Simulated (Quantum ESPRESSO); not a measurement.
# KNiF3: parallel and opposed starts

Wanted: the moments of KNiF3 and the energy of each order that was tried.

Main program and level: Quantum ESPRESSO 7.5; PBE with U = 6 eV on Ni d (ortho-atomic projectors); plane waves with GBRV 1.5 PBE potentials, no spin-orbit coupling.

The database entry behind the starting cell differs from later determinations by our own check (about 0.35 % short), so it need not match the best structure at ambient conditions.

### 1. Set-up

Symmetry: Pm-3m, No. 221, cubic system. The conventional cell has a = 4.000 Å, b = 4.000 Å, c = 4.000 Å, α = 90.00°, β = 90.00°, γ = 90.00°. Nearest to K lie 12 F at 2.83 Å. Nearest to Ni lie 6 F at 2.00 Å. Nearest to F lie 2 Ni at 2.00 Å and 4 K at 2.83 Å. Farther neighbours and most contacts between anions are not listed.

The cell comes from the Crystallography Open Database.

### 2. Run 1 (ferro +)

The signs are those of the starting moments on the seeded atoms, the atoms that are given a moment.

The input, pw.in:

```
&CONTROL
  calculation = 'scf'
  prefix = 'pwscf'
  outdir = './tmp'
  pseudo_dir = './pseudo'
  disk_io = 'nowf'
/
&SYSTEM
  ibrav = 0
  celldm(1) = 8
  nat = 5
  ntyp = 3
  ecutwfc = 40
  ecutrho = 280
  nbnd = 34
  occupations = 'smearing'
  smearing = 'fd'
  degauss = 0.00367493
  nspin = 2
  starting_magnetization(1) = 0
  starting_magnetization(2) = 0.1111
  starting_magnetization(3) = 0
/
&ELECTRONS
  conv_thr = 1d-08
  electron_maxstep = 150
  mixing_beta = 0.3
/
ATOMIC_SPECIES
K      39.0983 k_pbe_v1.4.uspp.F.UPF
Ni     58.6934 ni_pbe_v1.4.uspp.F.UPF
F      18.9984 f_pbe_v1.4.uspp.F.UPF
CELL_PARAMETERS alat
   0.9448630623129    0.0000000000000    0.0000000000000
   0.0000000000000    0.9448630623129    0.0000000000000
   0.0000000000000    0.0000000000000    0.9448630623129
ATOMIC_POSITIONS crystal
K       0.0000000000    0.0000000000    0.0000000000
Ni      0.5000000000    0.5000000000    0.5000000000
F       0.5000000000    0.5000000000    0.0000000000
F       0.0000000000    0.5000000000    0.5000000000
F       0.5000000000    0.0000000000    0.5000000000
K_POINTS automatic
6 6 6 0 0 0
HUBBARD {ortho-atomic}
U Ni-3d 6.0000
```

Started as:

```sh
$ OMP_NUM_THREADS=1 mpirun -n 4 pw.x -nk 4 -in pw.in > pw.out
```

Log:

```text
Program PWSCF v.7.5 starts

     Message from routine setup:
     using ibrav=0 with symmetry is DISCOURAGED, use correct ibrav instead

     K-points division:     npool     =       4
     Subspace diagonalization in iterative solution of the eigenvalue problem:

     G-vector sticks info
     --------------------
     sticks:   dense  smooth     PW     G-vecs:    dense   smooth      PW
     Sum        1281     725    221                34265    14771    2517

     Using Slab Decomposition

     bravais-lattice index     =            0
     lattice parameter (alat)  =       8.0000  a.u.
     unit-cell volume          =     431.8934 (a.u.)^3
     number of atoms/cell      =            5
     number of atomic types    =            3
     number of electrons       =        48.00
     number of Kohn-Sham states=           34
     kinetic-energy cutoff     =      40.0000  Ry
     charge density cutoff     =     280.0000  Ry
     scf convergence threshold =      1.0E-08
     mixing beta               =       0.3000
     number of iterations used =            8  plain     mixing
     Exchange-correlation=  SLA  PW   PBX  PBC
                           (   1   4   3   4   0   0   0)
     Hubbard projectors: ortho-atomic
     Hubbard parameters of DFT+U (Dudarev formulation) in eV:
     U(Ni-3d) =  6.0000

     Internal variables: lda_plus_u =T, lda_plus_u_kind = 0

     Internal variables: orbital_resolved =F, hub_pot_fix =F, apply_U = F

     celldm(1)=   8.000000  celldm(2)=   0.000000  celldm(3)=   0.000000
     celldm(4)=   0.000000  celldm(5)=   0.000000  celldm(6)=   0.000000

     crystal axes: (cart. coord. in units of alat)
               a(1) = (   0.944863   0.000000   0.000000 )
               a(2) = (   0.000000   0.944863   0.000000 )
               a(3) = (   0.000000   0.000000   0.944863 )

     reciprocal axes: (cart. coord. in units 2 pi/alat)
               b(1) = (  1.058354  0.000000  0.000000 )
               b(2) = (  0.000000  1.058354  0.000000 )
               b(3) = (  0.000000  0.000000  1.058354 )

     PseudoPot. # 1 for K  read from file:
     k_pbe_v1.4.uspp.F.UPF
     Pseudo is Ultrasoft + core correction, Zval =  9.0
     Generated by new atomic code, or converted to UPF format
     Using radial grid of  841 points,  6 beta functions with:
                l(1) =   0
                l(2) =   0
                l(3) =   1
                l(4) =   1
                l(5) =   2
                l(6) =   2
     Q(r) pseudized with  6 coefficients,  rinner =    1.500   1.500   1.500
                                                       1.500   1.500

     PseudoPot. # 2 for Ni read from file:
     ni_pbe_v1.4.uspp.F.UPF
     Pseudo is Ultrasoft + core correction, Zval = 18.0
     Generated by new atomic code, or converted to UPF format
     Using radial grid of  865 points,  6 beta functions with:
                l(1) =   0
                l(2) =   0
                l(3) =   1
                l(4) =   1
                l(5) =   2
                l(6) =   2
     Q(r) pseudized with 10 coefficients,  rinner =    0.980   0.980   0.980
                                                       0.980   0.980

     PseudoPot. # 3 for F  read from file:
     f_pbe_v1.4.uspp.F.UPF
     Pseudo is Ultrasoft, Zval =  7.0
     Generated by new atomic code, or converted to UPF format
     Using radial grid of  799 points,  4 beta functions with:
                l(1) =   0
                l(2) =   0
                l(3) =   1
                l(4) =   1
     Q(r) pseudized with  8 coefficients,  rinner =    0.950   0.950   0.950

     atomic species   valence    mass     pseudopotential
     K                 9.00    39.09830     K ( 1.00)
     Ni               18.00    58.69340     Ni( 1.00)
     F                 7.00    18.99840     F ( 1.00)

     Starting magnetic structure
     atomic species   magnetization
     K               0.000
     Ni              0.111
     F               0.000

     48 Sym. Ops., with inversion, found

   Cartesian axes

     site n.     atom                  positions (alat units)
         1        K      tau(   1) = (   0.0000000   0.0000000   0.0000000  )
         2        Ni     tau(   2) = (   0.4724315   0.4724315   0.4724315  )
         3        F      tau(   3) = (   0.4724315   0.4724315   0.0000000  )
         4        F      tau(   4) = (   0.0000000   0.4724315   0.4724315  )
         5        F      tau(   5) = (   0.4724315   0.0000000   0.4724315  )

     number of k points=    20  Fermi-Dirac smearing, width (Ry)=  0.0037
                       cart. coord. in units 2pi/alat
        k(    1) = (   0.0000000   0.0000000   0.0000000), wk =   0.0046296
        k(    2) = (   0.0000000   0.0000000   0.1763924), wk =   0.0277778
        k(    3) = (   0.0000000   0.0000000   0.3527848), wk =   0.0277778
        k(    4) = (   0.0000000   0.0000000  -0.5291772), wk =   0.0138889
        k(    5) = (   0.0000000   0.1763924   0.1763924), wk =   0.0555556
        [... 15 further k-points ...]

     Dense  grid:    34265 G-vectors     FFT dimensions: (  45,  45,  45)

     Smooth grid:    14771 G-vectors     FFT dimensions: (  32,  32,  32)

     Check: negative core charge=   -0.000006
     Generating pointlists ...
     new r_m :   0.2756 (alat units)  2.2048 (a.u.) for type    1
     new r_m :   0.1949 (alat units)  1.5590 (a.u.) for type    2
     new r_m :   0.1949 (alat units)  1.5590 (a.u.) for type    3

     Initial potential from superposition of free atoms

     starting charge      45.4966, renormalised to      48.0000

     STARTING HUBBARD OCCUPATIONS:

     =================== HUBBARD OCCUPATIONS ===================
     ------------------------ ATOM    2 ------------------------
     Tr[ns(  2)] (up, down, total) =   5.00000  3.00000  8.00000
     Atomic magnetic moment for atom   2 =   2.00000
     [... lines left out ...]
     Number of occupied Hubbard levels =    8.0000

     Atomic wfc used for Hubbard projectors are orthogonalized

     Starting wfcs are   33 randomized atomic wfcs +    1 random wfcs

     Self-consistent Calculation

     iteration #  1     ecut=    40.00 Ry     beta= 0.30
     Davidson diagonalization with overlap
     ethr =  1.00E-02,  avg # of iterations =  6.3

     =================== HUBBARD OCCUPATIONS ===================
     ------------------------ ATOM    2 ------------------------
     Tr[ns(  2)] (up, down, total) =   4.57832  1.12021  5.69853
     Atomic magnetic moment for atom   2 =   3.45811
     [... lines left out ...]
     Number of occupied Hubbard levels =    5.6985

     total energy              =    -542.62431693 Ry
     estimated scf accuracy    <      11.24180764 Ry

     total magnetization       =     3.41 Bohr mag/cell
     absolute magnetization    =     3.75 Bohr mag/cell

     iteration #  2     ecut=    40.00 Ry     beta= 0.30
     Davidson diagonalization with overlap
     ethr =  1.00E-02,  avg # of iterations =  3.2

     total energy              =    -545.26407759 Ry
     estimated scf accuracy    <       6.63495892 Ry

     total magnetization       =     0.83 Bohr mag/cell
     absolute magnetization    =     0.83 Bohr mag/cell

     iteration #  3     ecut=    40.00 Ry     beta= 0.30
     Davidson diagonalization with overlap
     ethr =  1.00E-02,  avg # of iterations =  1.9

     total energy              =    -546.23104155 Ry
     estimated scf accuracy    <       0.35293553 Ry

     total magnetization       =     2.00 Bohr mag/cell
     absolute magnetization    =     2.03 Bohr mag/cell

     [... further iterations left out ...]

     iteration # 10     ecut=    40.00 Ry     beta= 0.30
     Davidson diagonalization with overlap
     ethr =  4.89E-09,  avg # of iterations =  2.7

     total energy              =    -546.37650647 Ry
     estimated scf accuracy    <       0.00000101 Ry

     total magnetization       =     2.00 Bohr mag/cell
     absolute magnetization    =     2.03 Bohr mag/cell

     iteration # 11     ecut=    40.00 Ry     beta= 0.30
     Davidson diagonalization with overlap
     ethr =  2.11E-09,  avg # of iterations =  2.4

     total energy              =    -546.37651304 Ry
     estimated scf accuracy    <       0.00000021 Ry

     total magnetization       =     2.00 Bohr mag/cell
     absolute magnetization    =     2.02 Bohr mag/cell

     iteration # 12     ecut=    40.00 Ry     beta= 0.30
     Davidson diagonalization with overlap
     ethr =  4.39E-10,  avg # of iterations =  2.0

     total energy              =    -546.37651619 Ry
     estimated scf accuracy    <       0.00000005 Ry

     total magnetization       =     2.00 Bohr mag/cell
     absolute magnetization    =     2.02 Bohr mag/cell

     iteration # 13     ecut=    40.00 Ry     beta= 0.30
     Davidson diagonalization with overlap
     ethr =  9.41E-11,  avg # of iterations =  2.6

     Magnetic moment per site  (integrated on atomic sphere of radius R)
     atom   1 (R=0.276)  charge=  7.6254  magn= -0.0005
     atom   2 (R=0.195)  charge= 15.3780  magn=  1.7760
     atom   3 (R=0.195)  charge=  6.5342  magn=  0.0498
     atom   4 (R=0.195)  charge=  6.5342  magn=  0.0498
     atom   5 (R=0.195)  charge=  6.5342  magn=  0.0498

     End of self-consistent calculation

     =================== HUBBARD OCCUPATIONS ===================
     ------------------------ ATOM    2 ------------------------
     Tr[ns(  2)] (up, down, total) =   4.98893  3.16356  8.15249
     Atomic magnetic moment for atom   2 =   1.82537
     [... lines left out ...]
     Number of occupied Hubbard levels =    8.1525

     [... lines left out ...]
     the Fermi energy is     7.1803 ev

!    total energy              =    -546.37651918 Ry
     estimated scf accuracy    <          6.4E-10 Ry
     smearing contrib. (-TS)   =       0.00000000 Ry
     internal energy E=F+TS    =    -546.37651918 Ry

     The total energy is F=E-TS. E is the sum of the following terms:
     one-electron contribution =    -387.47143733 Ry
     hartree contribution      =     216.96075698 Ry
     xc contribution           =     -72.95366123 Ry
     ewald contribution        =    -302.95325932 Ry
     Hubbard energy            =       0.04108172 Ry

     total magnetization       =     2.00 Bohr mag/cell
     absolute magnetization    =     2.02 Bohr mag/cell

     convergence has been achieved in  13 iterations

=------------------------------------------------------------------------------=
   JOB DONE.
=------------------------------------------------------------------------------=
```

Run time: 13 s. Hardware: 4 MPI ranks of AMD EPYC 9R14 (Zen 4), shared host; peak memory 0.46 GiB.

Spin moment in the atom's sphere by atom:

| atom | spin moment in the atom's sphere (μB) |
| --- | --- |
| K1 | 0.00 |
| Ni2 | 1.78 |
| F3 | 0.05 |
| F4 | 0.05 |
| F5 | 0.05 |

Numbers from this step:

* smearing term TS: 0 eV
* magnetization: 2 μB
* absolute magnetization: 2.025 μB
* final state: ferromagnetic

Spin density in the ac plane at fractional y = 0.500, with atoms of Ni and F within 0.2 Å of it.

Ten even steps from '_' (0.0 e/Å³) to '@' (5.2 e/Å³), each cell a mean:
```
____________________________
____________________________
____________________________
____________________________
______________..____________
____________==**..__________
__________==%%@@**..________
__________::##%%==__________
____________::==____________
____________________________
____________________________
____________________________
____________________________
____________________________
```
Columns run along a (4.0 Å), rows up along c (4.0 Å). Atoms in or near the plane, at fractional coordinates: Ni at (0.50, 0.50), F at (0.50, 0.00), F at (0.00, 0.50).

Valence density in the ac plane at fractional y = 0.500, with atoms of Ni and F within 0.2 Å of it. It is the smooth field of the valence electrons, not physical close to the nuclei.

Ten steps, logarithmic in the rise over the least value, from '0' (0 e/Å³) to '9' (38 e/Å³), each cell a mean:
```
00002577531000
00001355420000
00000122210000
10000111100001
32101233210123
64212578621245
76312799831257
75312699731257
54211467521135
21101122210012
00000111100000
00001233210000
00001456420000
00002577631000
```
Columns run along a (4.0 Å), rows up along c (4.0 Å). Atoms in or near the plane, at fractional coordinates: Ni at (0.50, 0.50), F at (0.50, 0.00), F at (0.00, 0.50).

(Continued in part 2 of 3.)

[Logs and program files are shortened in this print: banners, set-up blocks, solver, clock and traceback lines can be left out without a mark of their own.]

[Logs are printed without paths, hosts, clocks, repeated set-up lines and the standing remarks that a program may print on its own settings, such as how far it seeks lower states.]

[Hosts, paths, dates, database ids (printed as entryN), source tags and the programs' standing remarks are cut or masked in the printed files.]

[Where a cell is said to come from a database of computed structures, the database is the Materials Project.]
